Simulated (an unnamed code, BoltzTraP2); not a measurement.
## Carriers in GaS

How do electrons and holes move in GaS? Find the band edges, their curvature and the transport coefficients against doping.

Program: the unnamed code. Level of theory: DFT PBEsol, scalar-relativistic, plane waves, PAW. Results are calculated unless marked as measured.

### Step 1. The starting structure

Symmetry: R-3m, No. 166, trigonal system. Conventional cell: a = 3.604 Å, b = 3.604 Å, c = 23.968 Å, α = 90.00°, β = 90.00°, γ = 120.00°. Nearest to Ga lie 3 S at 2.34 Å and 1 Ga at 2.44 Å. Nearest to S lie 3 Ga at 2.34 Å. Farther neighbours and most contacts between anions are not listed.

### Step 2. A first look on a coarse mesh

A coarse mesh with broad smearing shows cheaply whether there is a gap and how far the cell is from rest. The later settings follow from it.

input.yaml

```yaml
crystal:
  lattice:
    - [1.801824, 1.040284, 7.989305]
    - [-1.801824, 1.040284, 7.989305]
    - [0.0, -2.080568, 7.989305]
  atoms:
    - { symbol: Ga, position: [0.949176, 0.949176, 0.949176] }
    - { symbol: Ga, position: [0.050824, 0.050824, 0.050824] }
    - { symbol: S, position: [0.238052, 0.238052, 0.238052] }
    - { symbol: S, position: [0.761948, 0.761948, 0.761948] }
kpoints:
  mp_grid: { grid: [6, 6, 6] }
hamiltonian:
  xc: pbesol
scf:
  occupations: { method: gaussian, width: 0.1 }
output:
  forces: true
  stress: true
  eigenvalues: true
```

Launch:

```console
> dft run input.yaml --threads 2 --pin off --max-ram 5120MiB --backend cpu --events-out ev --progress --plain --runs-dir out
```

Numbers of over 12 decimals in the logs are rounded to 6 here.

What it wrote:

```text
basis.fft_grid_basis auto: the FFT boxes are laid along the combinations [[1, 0, -1], [0, 1, -1], [0, 0, 1]] of the cell's own vectors, 3.604, 3.604 and 8.256 Å long. The dense box has 25×25×60 points. Along the cell's own vectors, as sized, it would have 60×60×60, 5.76 times as many. Of the 12 symmetry operations that the crystal satisfies within crystal.symmetry.tolerance (time reversal apart; of a slab, those that [...]
Engine: dft, aarch64-unknown-linux-gnu
Pseudopotentials: kind: paw
Pseudopotential: Ga, paw, valence charge 13, recommended cutoff 420 eV (normal), Ga.paw
Pseudopotential: S, paw, valence charge 6, recommended cutoff 420 eV (normal), S.paw
Functional definition: PBEsol
  exchange = pbesol_x
  correlation = pbesol_c
Crystal: 4 atoms, lattice volume = 89.851 Å³
Basis set: ecut = 420 eV, 1713 PW (Γ), FFT grids on a1−a3, a2−a3, a3, exchange–correlation on 50×50×120 points (8 copies of the dense FFT grid, shifted against one another)
Bands: 23, of which v1, the nominal top of the filled ones, is band 19 counted from 1 (18 counted from 0)
Symmetry: 12 space group operations
Space group: R-3m (ITA 166), of the structure as read, at distance tolerance 4.5e-5 Å
k-points: 32 of 216
Non-local potential: Ga, projectors of the file, l = 0: 2, l = 1: 2, l = 2: 3, l = 3: 1
Non-local potential: S, projectors of the file, l = 0: 2, l = 1: 2, l = 2: 2
PAW form: soft (Blöchl's): semilocal exchange-correlation on the pseudo side does not see the compensation charge
PAW frozen core: Ga, regenerated for the run's functional, and the local potential with it (the file was generated under x = pbe(κ = 0.804, μ = 0.219515), c = pbe(β = 0.066725))
PAW frozen core: S, regenerated for the run's functional, and the local potential with it (the file was generated under x = pbe(κ = 0.804, μ = 0.219515), c = pbe(β = 0.066725))
PAW one-centre angular grid: Ga, 590 points (default); XC on 64 Gauss nodes
PAW one-centre angular grid: S, 110 points (default); XC on 64 Gauss nodes
Initial density: superposition of atomic densities (neutral atoms: chi_scale 0, normalization atom), corrected by the library's trained network
Initial wavefunctions: pseudopotential atomic-orbital guess
Functional: x = pbesol(κ = 0.804, μ = 0.123457), c = pbesol(β = 0.046)
SCF iter   1: F=—  HF=-9258.801791 eV  |F-HF|=—  |Δ(HF+E_count)|=         —  Δρ=4.92e-3  dr2=4.21e-2  ethr=1.77e-3  ⟨swp⟩=5.0  Hψ=3076  notcnv=0
preconditioner: auto → Resta (q_TF=auto, 2.364 Å⁻¹)  ε∞=4.0  [insulator: Δε(μ)=1.532 eV  Ē_g=14.010 eV  σ=0.100 eV  W_gap=1.00  n_scr=24 (ndim 8)  ℏωp=24.1 eV  f_vac=0.076  D(μ)=0.00/eV (n_scr^D=0)  ε∞_Penn≈4.0]
SCF iter   2: F=—  HF=-9258.792497 eV  |F-HF|=—  |Δ(HF+E_count)|=   9.29e-3  Δρ=1.55e-3  dr2=2.69e-3  ethr=1.11e-4  ⟨swp⟩=2.0  Hψ=1161  notcnv=0
SCF iter   3: F=—  HF=-9258.792177 eV  |F-HF|=—  |Δ(HF+E_count)|=   3.20e-4  Δρ=6.16e-4  dr2=4.01e-4  ethr=7.07e-6  ⟨swp⟩=2.2  Hψ=943  notcnv=0
SCF iter   4: F=—  HF=-9258.792217 eV  |F-HF|=—  |Δ(HF+E_count)|=   4.01e-5  Δρ=1.27e-4  dr2=1.22e-5  ethr=1.06e-6  ⟨swp⟩=3.0  Hψ=1344  notcnv=0
SCF iter   5: F=—  HF=-9258.792217 eV  |F-HF|=—  |Δ(HF+E_count)|=   9.29e-8  Δρ=7.22e-5  dr2=4.82e-6  ethr=3.20e-8  ⟨swp⟩=2.0  Hψ=1344  notcnv=0
SCF iter   6: F=—  HF=-9258.792214 eV  |F-HF|=—  |Δ(HF+E_count)|=   2.84e-6  Δρ=1.79e-5  dr2=2.52e-7  ethr=1.27e-8  ⟨swp⟩=2.0  Hψ=1344  notcnv=0
SCF iter   7: F=-9258.792215 eV  HF=-9258.792214 eV  |F-HF|=1.88e-8  |Δ(HF+E_count)|=   4.92e-7  Δρ=3.67e-6  dr2=2.15e-8  ethr=2.63e-10  ⟨swp⟩=6.1  Hψ=3399  notcnv=0
SCF 1 converged in 7 iterations: F = -9258.792215 eV  dr2 = 2.15e-8
  greatest PAW one-centre occupation: 0.995 electrons in one spin orbital (limit 2), on the Ga atom at site 1 (counted from 0), in its partial waves of l = 2
SCF converged after 7 iterations
Free energy (F): -9258.792215 eV
Harris-Foulkes:  -9258.792214 eV  (|F-HF|=1.88e-8)
Internal energy: -9258.792215 eV  (E = F + TS)
E sigma→0 (E₀):  -9258.792215 eV
Fermi energy:    6.465012 eV
--- Per-component energies (eV) ---
  E_band       = -179.711386
  E_kinetic    = 443.786607
  E_local      = -5293.147298  (includes V_loc(G=0)·N_el)
  E_nonlocal   = 910.074323
  E_hartree    = 2441.485395
  E_xc         = -328.435129
  E_vxc        = -289.814311  (∫ρ·V_xc dr)
  E_paw        = -5068.002504  (= ΣΔE_a)
  E_vpaw       = -833.576032  (= ΣTr[D̂ρ^β])
  E_aug_tail   = -0.000232  (compensation charges beyond the density's cutoff)
  E_ewald      = -2366.403230
  E_core_change = 1.849854  (= ΣΔE_core)
  E_smearing   = -0.000000  (= −TS)
  E_closure    = 0.000000  (closes the sum)
  Σ components = -9258.792215   (vs F -9258.792215, Δ=0.00e0)
--- Forces (eV/Å), atoms counted from 1 ---
  atom   1  Ga     0.00000000     0.00000000     0.05295529
  atom   2  Ga     0.00000000    -0.00000000    -0.05295529
  atom   3  S      0.00000000    -0.00000000    -0.03722344
  atom   4  S      0.00000000     0.00000000     0.03722344
  max |Σ_I F_I| component: 6.94e-18 eV/Å
--- Stress (GPa, compression-positive) ---
       -0.741374       0.000000       0.000000
        0.000000      -0.741374      -0.000000
        0.000000      -0.000000      -0.038218
  P = ⅓ Tr σ = -0.5070 GPa (-5.070 kbar)
--- Band table (eV; the first three rows and the last of 32) ---
  k-point 0: bands = [... 15 lower, 4.1949, 4.2132, 4.2132, 4.5151, 7.7665, 8.6431, 10.2863, 10.2863]
  k-point 1: bands = [... 15 lower, 3.2055, 3.7878, 3.8640, 4.8489, 8.5021, 9.2449, 9.6641, 10.7580]
  k-point 2: bands = [... 15 lower, 3.0758, 3.1499, 3.2760, 4.6856, 7.8511, 8.4374, 8.9184, 11.1136]
  k-point 31: bands = [... 15 lower, 4.1398, 4.2692, 4.2692, 5.6802, 7.2498, 8.5192, 10.3529, 10.3529]
```

Elapsed: 3.5 s, on 2 threads of Arm Neoverse V2, shared host; peak memory 0.35 GiB.

This step gave:

```yaml
free_energy: -9258.7922 eV
pressure: -0.5070 GPa
energy_per_atom: -2314.6981 eV
volume_per_atom: 22.46 Å³
vbm_k: -0.5, -0.5, -0.5
cbm_k: -0.5, -0.5, -0.5
gap_on_the_ground_state_mesh: 1.570 eV
direct_gap_on_the_ground_state_mesh: 1.570 eV
```

Force by atom:

| atom | x (eV/Å) | y (eV/Å) | z (eV/Å) | size |
| --- | --- | --- | --- | --- |
| Ga1 | 0.0000 | 0.0000 | 0.0530 | 0.0530 |
| Ga2 | 0.0000 | 0.0000 | -0.0530 | 0.0530 |
| S3 | 0.0000 | 0.0000 | -0.0372 | 0.0372 |
| S4 | 0.0000 | 0.0000 | 0.0372 | 0.0372 |

The cell starts near rest (-0.5 GPa), and the mesh shows a gap of 1.57 eV.

### Step 3. Relaxation

Gaps and masses hang on the geometry, which is therefore relaxed at this level first.

input.yaml, the sections that differ from step 2:

```yaml
kpoints:
  mp_grid: { grid: [9, 9, 9] }
scf:
  occupations: { method: gaussian, width: 0.02 }
output:
  forces: true
  stress: true
  eigenvalues: true
  write_density: true
  write_potential: true
  elf: true
  volumetric_format: npy
relax:
  adjacent_minimum: "off"
  f_tol: 0.005
  max_steps: 80
  cell: { stress_tol: 0.05 }
# crystal, hamiltonian: as in step 2
```

What it wrote:

```text
[...]
Crystal: 4 atoms, lattice volume = 89.851 Å³
Basis set: ecut = 420 eV, 1713 PW (Γ), FFT grids on a1−a2, a2, −a2+a3, exchange–correlation on 50×120×50 points (8 copies of the dense FFT grid, shifted against one another)
Bands: 23, of which v1, the nominal top of the filled ones, is band 19 counted from 1 (18 counted from 0)
Symmetry: 12 space group operations
[...]
k-points: 85 of 729
[...]
SCF iter   1: F=—  HF=-9258.809542 eV  |F-HF|=—  |Δ(HF+E_count)|=         —  Δρ=5.05e-3  dr2=4.42e-2  ethr=1.77e-3  ⟨swp⟩=6.0  Hψ=8958  notcnv=0
[...]
SCF iter   7: F=-9258.799436 eV  HF=-9258.799436 eV  |F-HF|=2.63e-8  |Δ(HF+E_count)|=   3.02e-7  Δρ=2.34e-6  dr2=7.78e-9  ethr=2.63e-10  ⟨swp⟩=9.0  Hψ=14034  notcnv=0
SCF 1 converged in 7 iterations: F = -9258.799436 eV  dr2 = 7.78e-9
[...]
relax step   1: F+E_penalty+E_count = -9258.79943595 eV  Δ(F+E_penalty+E_count) = +0.000e0 eV  max|allowed force component| = 5.463e-2 eV/Å  Δτ_max = 0.0000 Å  P = -0.537 GPa  Ω = 89.851 Å³  (7 SCF iters, dr2 threshold 1.00e-7 eV, accepted)
Crystal: 4 atoms, lattice volume = 88.246 Å³
Basis set: ecut = 420 eV, 1689 PW (Γ), FFT grids on a1−a2, a2, −a2+a3, exchange–correlation on 50×120×50 points (8 copies of the dense FFT grid, shifted against one another)
[...]
iter 1 solved again at ethr=1.58e-5 eV; its pass at ethr=3.10e-3 eV (dr2=6.00e-3 eV) is discarded
[...]
SCF iter   6: F=-9258.803119 eV  HF=-9258.803118 eV  |F-HF|=6.52e-7  |Δ(HF+E_count)|=   3.02e-6  Δρ=1.62e-5  dr2=3.17e-7  ethr=1.05e-9  ⟨swp⟩=7.1  Hψ=14295  notcnv=0
SCF 2 converged in 6 iterations: F = -9258.803119 eV  dr2 = 3.17e-7
relax step   2: F+E_penalty+E_count = -9258.80311852 eV  Δ(F+E_penalty+E_count) = -3.683e-3 eV  max|allowed force component| = 6.313e-2 eV/Å  Δτ_max = 0.0292 Å  P = -0.152 GPa  Ω = 88.246 Å³  energy of the carried Pulay correction = +2.620e-4 eV  (6 SCF iters, dr2 threshold 4.00e-7 eV, accepted)
Crystal: 4 atoms, lattice volume = 88.404 Å³
[...]
SCF iter   5: F=-9258.803591 eV  HF=-9258.803591 eV  |F-HF|=2.77e-8  |Δ(HF+E_count)|=   1.72e-7  Δρ=9.86e-6  dr2=1.20e-7  ethr=6.55e-10  ⟨swp⟩=9.4  Hψ=17107  notcnv=0
SCF 3 converged in 5 iterations: F = -9258.803591 eV  dr2 = 1.20e-7
relax step   3: F+E_penalty+E_count = -9258.80359124 eV  Δ(F+E_penalty+E_count) = -4.727e-4 eV  max|allowed force component| = 6.120e-3 eV/Å  Δτ_max = 0.0081 Å  P = -0.039 GPa  Ω = 88.404 Å³  energy of the carried Pulay correction = +2.360e-4 eV  (5 SCF iters, dr2 threshold 2.49e-7 eV, accepted)
[...]
relax step   4: F+E_penalty+E_count = -9258.80361668 eV  Δ(F+E_penalty+E_count) = -2.544e-5 eV  max|allowed force component| = 1.489e-4 eV/Å  Δτ_max = 0.0010 Å  P = -0.005 GPa  Ω = 88.324 Å³  energy of the carried Pulay correction = +2.492e-4 eV  (6 SCF iters, dr2 threshold 2.34e-9 eV, accepted)
Basis set: ecut = 420 eV, 1689 PW (Γ), FFT grids on a1−a2, a2, −a2+a3, exchange–correlation on 48×120×48 points (8 copies of the dense FFT grid, shifted against one another)
[...]
SCF iter   1: F=—  HF=-9258.803374 eV  |F-HF|=—  |Δ(HF+E_count)|=         —  Δρ=1.59e-5  dr2=6.72e-8  ethr=2.44e-7  ⟨swp⟩=3.1  Hψ=14550  notcnv=0
eigensolver tolerance schedule: the retry pair's looser diagonalisation over-reported the residual by 1380.57 of it (diagonalisation noise at 0.12 of the residual, at the tolerance the schedule requests for it); recorded, not acted on — ethr = c·dr2/N_el stays at c = 1.0e-1
SCF iter   2: F=—  HF=-9258.803370 eV  |F-HF|=—  |Δ(HF+E_count)|=   4.22e-6  Δρ=1.52e-5  dr2=9.21e-8  ethr=1.77e-10  ⟨swp⟩=2.2  Hψ=3590  notcnv=0
[...]
SCF iter   6: F=-9258.803370 eV  HF=-9258.803370 eV  |F-HF|=1.82e-12  |Δ(HF+E_count)|=  6.73e-11  Δρ=4.26e-8  dr2=1.62e-12  ethr=1.00e-12  ⟨swp⟩=5.2  Hψ=8789  notcnv=0
SCF 5 converged in 6 iterations: F = -9258.803370 eV  dr2 = 1.62e-12
relax step   5: F+E_penalty+E_count = -9258.80336992 eV  Δ(F+E_penalty+E_count) = +2.468e-4 eV  max|allowed force component| = 2.189e-4 eV/Å  Δτ_max = 0.0000 Å  P = -0.005 GPa  Ω = 88.324 Å³  stress off target by 1.54e-2 GPa  SCF on the basis re-selected at this cell (its energy is not comparable with the rows above)  (6 SCF iters)
basis re-selected at this cell: Δ(F+E_penalty+E_count) = +2.468e-4 eV, ΔP = -0.000 GPa vs the last step (what re-selecting the basis moved, of the pressure what is left beyond the Pulay correction that the steps carried, after the strain that the cell walked since its last selection, with what the two solves' SCF thresholds leave and, on support functions, any second-order correction that the steps lacked; it is no measure of the basis error at this ecutwfc). The dense FFT grid was sized anew with the basis: this SCF ran on 24×60×24 points, the steps before it on 25×60×25, so part of this shift can come from that change (see relax.cell in the input reference). [rest of the remark cut]
SCF converged after 6 iterations
Free energy (F): -9258.803370 eV
[...]
Internal energy: -9258.803370 eV  (E = F + TS)
E sigma→0 (E₀):  -9258.803370 eV
Fermi energy:    6.686938 eV
[...]
--- Forces (eV/Å), atoms counted from 1 ---
  atom   1  Ga    -0.00000000     0.00000000    -0.00004077
  atom   2  Ga     0.00000000    -0.00000000     0.00004077
  atom   3  S      0.00000000    -0.00000000    -0.00021892
  atom   4  S      0.00000000     0.00000000     0.00021892
  max |Σ_I F_I| component: 2.31e-18 eV/Å
--- Stress (GPa, compression-positive) ---
        0.000518       0.000000       0.000000
        0.000000       0.000518       0.000000
        0.000000       0.000000      -0.015368
  P = ⅓ Tr σ = -0.0048 GPa (-0.048 kbar)
--- Band table (eV; the first three rows and the last of 85) ---
  k-point 0: bands = [... 15 lower, 4.4474, 4.4582, 4.4582, 4.6094, 8.1057, 8.9539, 10.5571, 10.5571]
  k-point 1: bands = [... 15 lower, 3.7875, 4.2403, 4.2870, 4.8634, 8.6479, 9.5463, 10.0168, 10.8015]
  k-point 2: bands = [... 15 lower, 3.2381, 3.8018, 3.8880, 5.0008, 8.5615, 9.2520, 9.7695, 11.2045]
  k-point 84: bands = [... 15 lower, 3.6723, 4.1787, 4.3513, 5.7836, 8.2613, 9.4227, 10.1997, 10.8431]
--- Relaxed structure (4 steps of the walk, 4 accepted, 1 SCFs on fresh bases) ---
  F+E_penalty+E_count = -9258.80336992 eV   max|allowed force component| = 2.189e-4 eV/Å   (the final SCF, on the basis selected at the relaxed cell)
  cell:  # Å, volume = 88.3241 Å³
    - [1.789256, 1.033027, 7.964229]
    - [-1.789256, 1.033027, 7.964229]
    - [0, -2.066054, 7.964229]
  atoms:
    - { symbol: Ga, position: [0.949087, 0.949087, 0.949087] }
    - { symbol: Ga, position: [0.050913, 0.050913, 0.050913] }
    - { symbol: S, position: [0.237130, 0.237130, 0.237130] }
    - { symbol: S, position: [0.762870, 0.762870, 0.762870] }
```

The job ended after 50 s (2 threads; peak memory 0.45 GiB; 65 s of CPU time).

Step by step:

```
step  energy less that of the first step (eV)  largest force component (eV/Å)  pressure (GPa)  volume (Å³)
   1                                   0.0000                          0.0546           -0.54        89.85
   2                                  -0.0037                          0.0631           -0.15        88.25
   3                                  -0.0042                          0.0061           -0.04        88.40
   4                                  -0.0042                          0.0001            0.00        88.32
  5*                                  -0.0039                          0.0002            0.00        88.32
```

Relaxation steps marked * repeat the geometry before them on a plane-wave basis chosen anew for their cell, so energy and pressure can jump there.

Forces are held to the 12 operations that the run works with; a distortion that breaks them can't arise in this run.

```csv
"conventional cell, symmetrised",before,after,change
a (Å),3.604,3.579,-0.7 %
b (Å),3.604,3.579,-0.7 %
c (Å),23.968,23.893,-0.3 %
volume (Å³/atom),22.46,22.08,-1.7 %
```

The atoms that moved most (Å, as changes of fractional coordinates times the final cell):

```csv
atom,dx,dy,dz,length
S3,0.000,0.000,-0.022,0.022
S4,0.000,0.000,0.022,0.022
```

Final coordinates:

```xyz
4
Lattice="1.7893 1.0330 7.9642 -1.7893 1.0330 7.9642 0.0000 -2.0661 7.9642" Properties=species:S:1:pos:R:3 pbc="T T T"
Ga    0.0000    0.0000   22.6762
Ga    0.0000    0.0000    1.2164
S     0.0000    0.0000    5.6657
S     0.0000    0.0000   18.2270
```

This step gave:

```
free energy                         : -9258.8034 eV
pressure                            : -0.004778 GPa
energy per atom                     : -2314.7008 eV
volume per atom                     : 22.08 Å³
VBM k                               : 0.4444, 0.4444, 0.4444
CBM k                               : 0.4444, 0.4444, 0.4444
gap on the ground-state mesh        : 1.787 eV
direct gap on the ground-state mesh : 1.787 eV
```

Valence density in the ac plane of the conventional cell at fractional y = 0.000, with atoms of Ga and S within 0.2 Å of it. It is the smooth field of the valence electrons, not physical close to the nuclei.

Ten steps, logarithmic in the rise over the least value, from '_' (0 e/Å³) to '@' (24 e/Å³), each cell a mean:
```
##**--....__________..::==**
@@##==::..............::++%%
______..................____
____________________________
::::....______________....::
::------::..______..::------
::::::::..............::::::
______________..____________
__________........__________
________....::::::....______
________....::::......______
____________________________
____________________________
________....::::::....______
________....::::::....______
____________......__________
____________......__________
----::::............::::----
::----::....______..::------
......__________________....
____________________________
............................
@@%%==::............::--**@@
++==::....__________....--==
```
Columns run along a (3.6 Å), rows up along c (23.9 Å), edges of the conventional cell, whose origin can differ from the input's. Atoms in or near the plane, at fractional coordinates: Ga at (0.00, 0.95), Ga at (0.00, 0.05), S at (0.00, 0.24), S at (0.00, 0.76).

Electrostatic potential energy in the ac plane of the conventional cell at fractional y = 0.000, with atoms of Ga and S within 0.2 Å of it. With pseudopotentials it is smooth inside the atoms' cores, unlike the true potential.

Ten even steps from '_' (-24 eV) to '@' (11 eV), each cell a mean:
```
----==**%%@@@@@@@@%%##++==--
::::::++##%%%%%%%%%%**==::::
%%%%%%%%%%%%%%%%%%%%%%%%%%%%
@@@@@@@@@@@@@@@@@@@@@@@@@@@@
####%%@@@@@@@@@@@@@@@@@@%%##
______==##%%@@@@@@%%##::____
==++**##%%########%%%%##++==
@@@@@@@@@@%%%%%%%%%%@@@@@@@@
@@@@@@@@%%%%%%%%%%%%%%@@@@@@
@@@@@@%%%%########%%%%@@@@@@
@@@@@@@@@@%%%%%%%%%%@@@@@@@@
@@@@@@@@@@@@@@@@@@@@@@@@@@@@
@@@@@@@@@@@@@@@@@@@@@@@@@@@@
@@@@@@@@%%%%####%%%%@@@@@@@@
@@@@@@%%%%########%%%%@@@@@@
@@@@@@@@@@%%%%%%%%%%@@@@@@@@
@@@@@@@@%%%%%%%%%%%%@@@@@@@@
----==##%%%%######%%##**==--
____..++%%@@@@@@@@%%##--____
%%%%@@@@@@@@@@@@@@@@@@@@@@%%
@@@@@@@@@@@@@@@@@@@@@@@@@@@@
####%%%%%%%%%%##%%%%%%%%####
::::::==##%%%%%%%%%%**--::::
====++##%%@@@@@@@@%%%%**++==
```
Columns run along a (3.6 Å; values clipped at the 3rd and 97th percentile), rows up along c (23.9 Å), edges of the conventional cell, whose origin can differ from the input's. Atoms in or near the plane, at fractional coordinates: Ga at (0.00, 0.95), Ga at (0.00, 0.05), S at (0.00, 0.24), S at (0.00, 0.76).

ELF in the ac plane of the conventional cell at fractional y = 0.000, with atoms of Ga and S within 0.2 Å of it. It is the smooth field of the valence electrons, not physical close to the nuclei.

Ten even steps from '_' (0.01) to '@' (0.84), each cell a mean:
```
----====--::......--====----
....::--==++******++--::....
....::==**##%%%%%%##++--....
________..::------::..______
@@@@%%**==..______::++##%%@@
--**@@@@%%++::..--**@@@@%%==
########++--::::::==**######
......::::--======--::......
______..::----==----::..____
____..--==++******++==::..__
____..--**%%@@@@%%##++::____
________..::------::..______
______..::--======--..______
____..--**%%@@@@%%##++::____
____..::====++++++==--::____
______..::--======--::..____
::::::::::----==----::::::::
**##%%%%**==::::--++##%%%%##
++**@@@@%%++::..::**@@@@%%**
%%%%##++--..______..==**##%%
______..::--==++==--::______
....::==**##%%%%%%##++--::..
..__..::--++++++++==--::..__
====++++==::..__..--==++++==
```
Columns run along a (3.6 Å), rows up along c (23.9 Å), edges of the conventional cell, whose origin can differ from the input's. Atoms in or near the plane, at fractional coordinates: Ga at (0.00, 0.95), Ga at (0.00, 0.05), S at (0.00, 0.24), S at (0.00, 0.76).

(Part 1 of 3 ends here.)

[Launcher and loader lines and one remark on files are left out of these logs.]

[Logs are printed without paths, hosts, clocks, repeated set-up lines and the standing remarks that a program may print on its own settings, such as how far it seeks lower states.]

[Hosts, paths, dates, database ids (printed as entryN), source tags and the programs' standing remarks are cut or masked in the printed files.]
